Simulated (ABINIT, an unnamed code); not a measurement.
KCl (Pm-3m), treated twice.

```
K Cl
1.0
     3.83920    0.00000    0.00000
     0.00000    3.83920    0.00000
     0.00000    0.00000    3.83920
K Cl
1 1
Direct
  0.00000 0.00000 0.00000
  0.50000 0.50000 0.50000
```

The cell and positions are those that the Materials Project relaxed with its own functionals (PBE, PBE+U or r2SCAN), kept fixed. This is not the form that KCl usually takes at ambient conditions.

The first (ABINIT, G0W0 on LDA, norm-conserving files, 4×4×4 mesh, 76 bands, screening to 141.5 eV, Godby-Needs plasmon pole) moved the gap on the mesh from 4.36 eV to 7.41 eV.

Q: What gap does the second give (ABINIT, G0W0 on LDA, norm-conserving files, 4×4×4 mesh, 76 bands, screening to 141.5 eV, Engel-Farid plasmon pole)?

7.48 eV, that is +0.07 eV from the first. These two treatments agree here; that need not hold for other pole counts or grids.

In the G0W0 run levels were corrected at 2 k points alone, so a gap called «on the mesh» is the least over those, and an edge elsewhere would be missed.

The 4×4×4 mesh is coarse for this cell, which bears on the long-range parts of exchange and screening.

Measured cost of this study's runs, whether or not they are used above (ABINIT, LDA, KCl, 2 atoms, cutoff 32 Ha), all on 4 MPI ranks of Arm Neoverse V1, shared host:

| run | k-mesh | bands | screening cutoff | frequencies | runs | wall time |
| --- | --- | --- | --- | --- | --- | --- |
| SCF | 6×6×6 | – | – | – | 1 | 8.5 s |
| states at fixed density | 4×4×4 | 184 | – | – | 1 | 80 s |
| screening | 4×4×4 | 76 | 5.2 Ha | plasmon pole | 1 | 14 s |
| G0W0 self-energy | 4×4×4 | 76 | 5.2 Ha | plasmon pole | 2 | 4.8 to 8.5 s each |

Each time is that of one step. Some steps read the files of earlier runs, which need not all be listed here.

[Paths, hosts, dates, memory and timing lines, banners, echoed tables and standing remarks are left out of the program output.]

[Logs are printed without paths, hosts, clocks, repeated set-up lines and the standing remarks that a program may print on its own settings, such as how far it seeks lower states.]

[Runs of the session that timed out or met a known fault of the program may be left out.]

[Hosts, paths, dates, database ids (printed as entryN), source tags and the programs' standing remarks are cut or masked in the printed files.]

[G0W0 gaps are taken among the corrected bands and points alone; a level outside them can change the order at an edge.]

[Where the unnamed code stands beside ABINIT at settings called matched, ABINIT's density can come from a denser mesh and the files from another edition; pairs whose starting gaps differed by over 0.03 eV were left out, so agreement reads better than it is.]
